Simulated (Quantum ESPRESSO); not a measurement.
# The valence band of TiS2 as photoemission sees it, part 6 of 22

Wanted: projected DOS of TiS2, weighted into photoemission and X-ray emission spectra, at several levels of theory.

Quantum ESPRESSO 7.5; DFT, PBE, plane waves, ultrasoft GBRV pseudopotentials, scalar-relativistic (the session's first sound run).

So far. Step 5 (The base run: bands): Of the bands kept, 3 cross the Fermi level on this path. Step 6 (With a Hubbard U: self-consistent run): At this level the gap is 0.53 eV on the k-mesh of the self-consistent run, which can miss the band edges.

The database entry behind the starting cell is an old determination (1949), so it need not match the best structure at ambient conditions.

### 7. With a Hubbard U: levels for the DOS

Level of this step: DFT, PBE+U, plane waves, ultrasoft GBRV pseudopotentials, scalar-relativistic (Quantum ESPRESSO).

The levels for the density of states are solved on the fixed potential, without another SCF cycle.

The input, nscf.in:

```
&control
  calculation = 'nscf'
  prefix = 'pes'
  outdir = './tmp'
  pseudo_dir = './pp'
  verbosity = 'high'
/
&system
  ibrav = 0
  nat = 3
  ntyp = 2
  ecutwfc = 40.0
  ecutrho = 200.0
  occupations = 'smearing'
  nbnd = 22
  smearing = 'fd'
  degauss = 0.00147
/
&electrons
  conv_thr = 1.8e-08
  mixing_beta = 0.5
  electron_maxstep = 120
  diago_full_acc = .true.
/
ATOMIC_SPECIES
Ti 47.8670 ti_pbe_v1.4.uspp.F.UPF
S 32.0600 s_pbe_v1.4.uspp.F.UPF
CELL_PARAMETERS angstrom
 3.412000000 0.000000000 0.000000000
 -1.706000000 2.954878678 0.000000000
 0.000000000 0.000000000 5.695000000
ATOMIC_POSITIONS crystal
Ti 0.000000000 0.000000000 0.000000000
S 0.666666667 0.333333333 0.750000000
S 0.333333333 0.666666667 0.250000000
K_POINTS automatic
12 12 8 0 0 0
HUBBARD (ortho-atomic)
U Ti-3d 4
```

Launch:

```console
$ OMP_NUM_THREADS=1 mpirun -n 4 pw.x -nk 4 -in nscf.in > nscf.out
```

What it wrote:

```text
[banner, memory and clock lines left out]
Program PWSCF v.7.5 starts

          URL

     Atomic positions and unit cell read from directory:
     ./tmp/pes.save/

     Message from routine setup:
     using ibrav=0 with symmetry is DISCOURAGED, use correct ibrav instead

     G-vector sticks info

     bravais-lattice index     =            0
     lattice parameter (alat)  =       6.4477  a.u.
     unit-cell volume          =     387.4708 (a.u.)^3
     number of atoms/cell      =            3
     number of atomic types    =            2
     number of electrons       =        24.00
     number of Kohn-Sham states=           22
     kinetic-energy cutoff     =      40.0000  Ry
     charge density cutoff     =     200.0000  Ry
     Exchange-correlation=  SLA  PW   PBX  PBC
                           (   1   4   3   4   0   0   0)
     Hubbard projectors: ortho-atomic
     Hubbard parameters of DFT+U (Dudarev formulation) in eV:
     U(Ti-3d) =  4.0000

     Internal variables: lda_plus_u =T, lda_plus_u_kind = 0

     Internal variables: orbital_resolved =F, hub_pot_fix =F, apply_U = F

     celldm(1)=   6.447746  celldm(2)=   0.000000  celldm(3)=   0.000000
     celldm(4)=   0.000000  celldm(5)=   0.000000  celldm(6)=   0.000000

     crystal axes: (cart. coord. in units of alat)
               a(1) = (   1.000000   0.000000   0.000000 )
               a(2) = (  -0.500000   0.866025   0.000000 )
               a(3) = (   0.000000   0.000000   1.669109 )

     reciprocal axes: (cart. coord. in units 2 pi/alat)
               b(1) = (  1.000000  0.577350 -0.000000 )
               b(2) = (  0.000000  1.154701  0.000000 )
               b(3) = (  0.000000 -0.000000  0.599122 )

     PseudoPot. # 1 for Ti read from file:
     ./pp/ti_pbe_v1.4.uspp.F.UPF
     Pseudo is Ultrasoft + core correction, Zval = 12.0
     Generated by new atomic code, or converted to UPF format
     Using radial grid of  851 points,  6 beta functions with:
                l(1) =   0
                l(2) =   0
                l(3) =   1
                l(4) =   1
                l(5) =   2
                l(6) =   2
     Q(r) pseudized with  6 coefficients,  rinner =    1.000   1.000   1.000
                                                       1.000   1.000

     PseudoPot. # 2 for S  read from file:
     ./pp/s_pbe_v1.4.uspp.F.UPF
     Pseudo is Ultrasoft + core correction, Zval =  6.0
     Generated by new atomic code, or converted to UPF format
     Using radial grid of  907 points,  6 beta functions with:
                l(1) =   0
                l(2) =   0
                l(3) =   1
                l(4) =   1
                l(5) =   2
                l(6) =   2
     Q(r) pseudized with  8 coefficients,  rinner =    1.300   1.300   1.300
                                                       1.300   1.300

     atomic species   valence    mass     pseudopotential
     Ti               12.00    47.86700     Ti( 1.00)
     S                 6.00    32.06000     S ( 1.00)

     12 Sym. Ops., with inversion, found

                                    s                        frac. trans.

      isym =  1     identity

 cryst.   s( 1) = (     1          0          0      )
                  (     0          1          0      )
                  (     0          0          1      )

 cart.    s( 1) = (  1.0000000  0.0000000  0.0000000 )
                  (  0.0000000  1.0000000  0.0000000 )
                  (  0.0000000  0.0000000  1.0000000 )

      isym =  2     180 deg rotation - cart. axis [1,0,0]

 cryst.   s( 2) = (     1          0          0      )
                  (    -1         -1          0      )
                  (     0          0         -1      )

 cart.    s( 2) = (  1.0000000  0.0000000  0.0000000 )
                  (  0.0000000 -1.0000000  0.0000000 )
                  (  0.0000000  0.0000000 -1.0000000 )

      isym =  3     120 deg rotation - cryst. axis [0,0,1]

 cryst.   s( 3) = (     0          1          0      )
                  (    -1         -1          0      )
                  (     0          0          1      )

 cart.    s( 3) = ( -0.5000000 -0.8660254  0.0000000 )
                  (  0.8660254 -0.5000000  0.0000000 )
                  (  0.0000000  0.0000000  1.0000000 )

      isym =  4     120 deg rotation - cryst. axis [0,0,-1]

 cryst.   s( 4) = (    -1         -1          0      )
                  (     1          0          0      )
                  (     0          0          1      )

 cart.    s( 4) = ( -0.5000000  0.8660254  0.0000000 )
                  ( -0.8660254 -0.5000000  0.0000000 )
                  (  0.0000000  0.0000000  1.0000000 )

      isym =  5     180 deg rotation - cryst. axis [0,1,0]

 cryst.   s( 5) = (    -1         -1          0      )
[...]
cart.    s( 5) = ( -0.5000000 -0.8660254  0.0000000 )
[...]
isym =  6     180 deg rotation - cryst. axis [1,1,0]

 cryst.   s( 6) = (     0          1          0      )
[...]
cart.    s( 6) = ( -0.5000000  0.8660254  0.0000000 )
[...]
isym =  7     inversion

 cryst.   s( 7) = (    -1          0          0      )
[...]
cart.    s( 7) = ( -1.0000000  0.0000000  0.0000000 )
[...]
isym =  8     inv. 180 deg rotation - cart. axis [1,0,0]

 cryst.   s( 8) = (    -1          0          0      )
[...]
cart.    s( 8) = ( -1.0000000  0.0000000  0.0000000 )
[...]
isym =  9     inv. 120 deg rotation - cryst. axis [0,0,1]

 cryst.   s( 9) = (     0         -1          0      )
[...]
cart.    s( 9) = (  0.5000000  0.8660254  0.0000000 )
[...]
isym = 10     inv. 120 deg rotation - cryst. axis [0,0,-1]

 cryst.   s(10) = (     1          1          0      )
[...]
cart.    s(10) = (  0.5000000 -0.8660254  0.0000000 )
[...]
isym = 11     inv. 180 deg rotation - cryst. axis [0,1,0]

 cryst.   s(11) = (     1          1          0      )
                  (     0         -1          0      )
                  (     0          0          1      )

 cart.    s(11) = (  0.5000000  0.8660254  0.0000000 )
                  (  0.8660254 -0.5000000  0.0000000 )
                  (  0.0000000  0.0000000  1.0000000 )

      isym = 12     inv. 180 deg rotation - cryst. axis [1,1,0]

 cryst.   s(12) = (     0         -1          0      )
                  (    -1          0          0      )
                  (     0          0          1      )

 cart.    s(12) = (  0.5000000 -0.8660254  0.0000000 )
[...]
11.2345  14.4852  15.8026  17.0416  17.7802  18.5155

     occupation numbers
[...]
0.0000   0.0000   0.0000   0.0000   0.0000   0.0000

          k = 0.0000 0.0962 0.2247 (  1664 PWs)   bands (ev):

[...]
occupation numbers
[...]
k = 0.0000 0.0962-0.2996 (  1660 PWs)   bands (ev):

[...]
occupation numbers
[...]
k = 0.0000 0.1925 0.0000 (  1669 PWs)   bands (ev):

[...]
occupation numbers
[...]
k = 0.0000 0.1925 0.0749 (  1668 PWs)   bands (ev):

[...]
occupation numbers
[...]
k = 0.0000 0.1925 0.1498 (  1662 PWs)   bands (ev):

[...]
occupation numbers
[...]
k = 0.0000 0.1925 0.2247 (  1666 PWs)   bands (ev):

[...]
occupation numbers
[...]
k = 0.0000 0.1925-0.2996 (  1664 PWs)   bands (ev):

[...]
occupation numbers
[...]
k = 0.0000 0.2887 0.0000 (  1661 PWs)   bands (ev):

[...]
occupation numbers
[...]
k = 0.0000 0.2887 0.0749 (  1664 PWs)   bands (ev):

[...]
k = 0.0000 0.2887 0.1498 (  1672 PWs)   bands (ev):

[...]
k = 0.0000 0.2887 0.2247 (  1662 PWs)   bands (ev):

[...]
k = 0.0000 0.2887-0.2996 (  1656 PWs)   bands (ev):

[...]
k = 0.0000 0.3849-0.2996 (  1664 PWs)   bands (ev):

[...]
k = 0.0000 0.4811-0.2996 (  1660 PWs)   bands (ev):

[...]
k = 0.0000-0.5774 0.0000 (  1638 PWs)   bands (ev):

[...]
k = 0.0000-0.5774 0.0749 (  1632 PWs)   bands (ev):

[...]
k = 0.0000-0.5774 0.1498 (  1640 PWs)   bands (ev):

[...]
k = 0.0000-0.5774 0.2247 (  1660 PWs)   bands (ev):

[...]
k = 0.0000-0.5774-0.2996 (  1652 PWs)   bands (ev):

[...]
k = 0.0833 0.1443-0.2996 (  1664 PWs)   bands (ev):

[...]
k = 0.0833 0.2406-0.2996 (  1666 PWs)   bands (ev):

[...]
k = 0.0833 0.3368-0.2996 (  1664 PWs)   bands (ev):

[...]
k = 0.0833 0.4330-0.2996 (  1660 PWs)   bands (ev):

[...]
k = 0.0833 0.5292-0.2996 (  1652 PWs)   bands (ev):

[...]
k = 0.1667 0.2887-0.2996 (  1654 PWs)   bands (ev):

[...]
k = 0.1667 0.3849-0.2996 (  1658 PWs)   bands (ev):

[...]
k = 0.1667 0.4811-0.2996 (  1652 PWs)   bands (ev):

[...]
k = 0.1667 0.5774-0.2996 (  1642 PWs)   bands (ev):

[...]
k = 0.2500 0.4330-0.2996 (  1642 PWs)   bands (ev):

[...]
k = 0.2500 0.5292 0.0000 (  1651 PWs)   bands (ev):

[...]
k = 0.2500 0.5292 0.0749 (  1648 PWs)   bands (ev):

[...]
k = 0.2500 0.5292 0.1498 (  1649 PWs)   bands (ev):

[...]
k = 0.2500 0.5292 0.2247 (  1654 PWs)   bands (ev):

[...]
k = 0.3333 0.5774 0.0000 (  1668 PWs)   bands (ev):

[...]
k = 0.3333 0.5774 0.0749 (  1659 PWs)   bands (ev):

[...]
k = 0.3333 0.5774 0.1498 (  1653 PWs)   bands (ev):

[...]
k = 0.3333 0.5774 0.2247 (  1650 PWs)   bands (ev):

[...]
k = 0.0000 0.2887-0.1498 (  1672 PWs)   bands (ev):

[...]
k = 0.0000 0.2887-0.2247 (  1662 PWs)   bands (ev):

[...]
k = 0.0000 0.3849-0.0749 (  1659 PWs)   bands (ev):

[...]
k = 0.0000 0.3849-0.1498 (  1655 PWs)   bands (ev):

[...]
k = 0.0000 0.3849-0.2247 (  1655 PWs)   bands (ev):

[...]
k = 0.0000 0.4811-0.0749 (  1645 PWs)   bands (ev):

[...]
k = 0.0000 0.4811-0.1498 (  1653 PWs)   bands (ev):

[...]
k = 0.0000 0.4811-0.2247 (  1652 PWs)   bands (ev):

[...]
k =-0.0833 0.2406-0.0749 (  1669 PWs)   bands (ev):

[...]
k =-0.0833 0.2406-0.1498 (  1668 PWs)   bands (ev):

[...]
k =-0.0833 0.2406-0.2247 (  1663 PWs)   bands (ev):

[...]
k =-0.0833 0.3368-0.0749 (  1656 PWs)   bands (ev):

[...]
k =-0.0833 0.3368-0.1498 (  1662 PWs)   bands (ev):

[...]
k =-0.0833 0.3368-0.2247 (  1663 PWs)   bands (ev):

[...]
k =-0.0833 0.4330-0.0749 (  1645 PWs)   bands (ev):

[...]
k =-0.0833 0.4330-0.1498 (  1649 PWs)   bands (ev):

[...]
k =-0.0833 0.4330-0.2247 (  1651 PWs)   bands (ev):

[...]
k =-0.0833 0.5292-0.0749 (  1641 PWs)   bands (ev):

[...]
k =-0.0833 0.5292-0.1498 (  1650 PWs)   bands (ev):

[...]
k =-0.0833 0.5292-0.2247 (  1649 PWs)   bands (ev):

[...]
k =-0.1667 0.3849-0.0749 (  1657 PWs)   bands (ev):

[...]
k =-0.1667 0.3849-0.1498 (  1651 PWs)   bands (ev):

[...]
occupation numbers
[...]
k =-0.1667 0.3849-0.2247 (  1649 PWs)   bands (ev):

[...]
occupation numbers
[...]
k =-0.1667 0.4811-0.0749 (  1649 PWs)   bands (ev):

[...]
occupation numbers
[...]
k =-0.1667 0.4811-0.1498 (  1643 PWs)   bands (ev):

[...]
occupation numbers
[...]
k =-0.1667 0.4811-0.2247 (  1646 PWs)   bands (ev):

[...]
11.7128  14.5312  15.9546  16.5940  17.1985  17.5290

     occupation numbers
[...]
0.0000   0.0000   0.0000   0.0000   0.0000   0.0000

          k =-0.2500 0.5292-0.0749 (  1648 PWs)   bands (ev):

[...]
11.0868  14.7103  16.5229  17.1618  17.7246  18.3033

     occupation numbers
[...]
0.0000   0.0000   0.0000   0.0000   0.0000   0.0000

          k =-0.2500 0.5292-0.1498 (  1649 PWs)   bands (ev):

   -50.7432 -26.9932 -26.9588 -26.9073  -3.9731  -3.9266   3.3507   3.7303
     4.3995   5.1226   5.5723   5.6967   9.6532   9.9354  10.2121  10.8136
    11.3366  15.0054  16.1169  16.7579  17.4221  18.2348

     occupation numbers
     1.0000   1.0000   1.0000   1.0000   1.0000   1.0000   1.0000   1.0000
     1.0000   1.0000   1.0000   1.0000   0.0000   0.0000   0.0000   0.0000
     0.0000   0.0000   0.0000   0.0000   0.0000   0.0000

          k =-0.2500 0.5292-0.2247 (  1654 PWs)   bands (ev):

   -50.7432 -26.9932 -26.9588 -26.9073  -3.9698  -3.9254   3.3299   3.6068
     4.4827   5.0006   5.6630   5.8206   9.5938   9.9469  10.1722  10.9273
    11.5402  15.0524  15.9450  16.5204  17.3322  18.1339

     occupation numbers
     1.0000   1.0000   1.0000   1.0000   1.0000   1.0000   1.0000   1.0000
     1.0000   1.0000   1.0000   1.0000   0.0000   0.0000   0.0000   0.0000
     0.0000   0.0000   0.0000   0.0000   0.0000   0.0000

     the Fermi energy is     8.2715 ev
     (compare with:     8.2713 eV, computed in scf)

     XML data file, pseudopotentials, collected wavefunctions

                                        0.00s GPU  (    1772 calls)

     Hubbard U routines
```

Run time: 12 s. Hardware: 4 MPI ranks of Intel Xeon Platinum 8488C (Sapphire Rapids), shared host; 48 s of CPU time.

(Continued in part 7 of 22.)

[Logs are printed without paths, hosts, clocks, repeated set-up lines and the standing remarks that a program may print on its own settings, such as how far it seeks lower states.]

[Hosts, paths, dates, database ids (printed as entryN), source tags and the programs' standing remarks are cut or masked in the printed files.]

[Maps of the electrostatic potential energy from the unnamed code leave out the sawtooth potential of an applied field or a dipole correction, so their vacuum need not be flat; work functions include it.]

[Peak lists hold at most the 14 tallest peaks of each spectrum; further lines can be left out.]
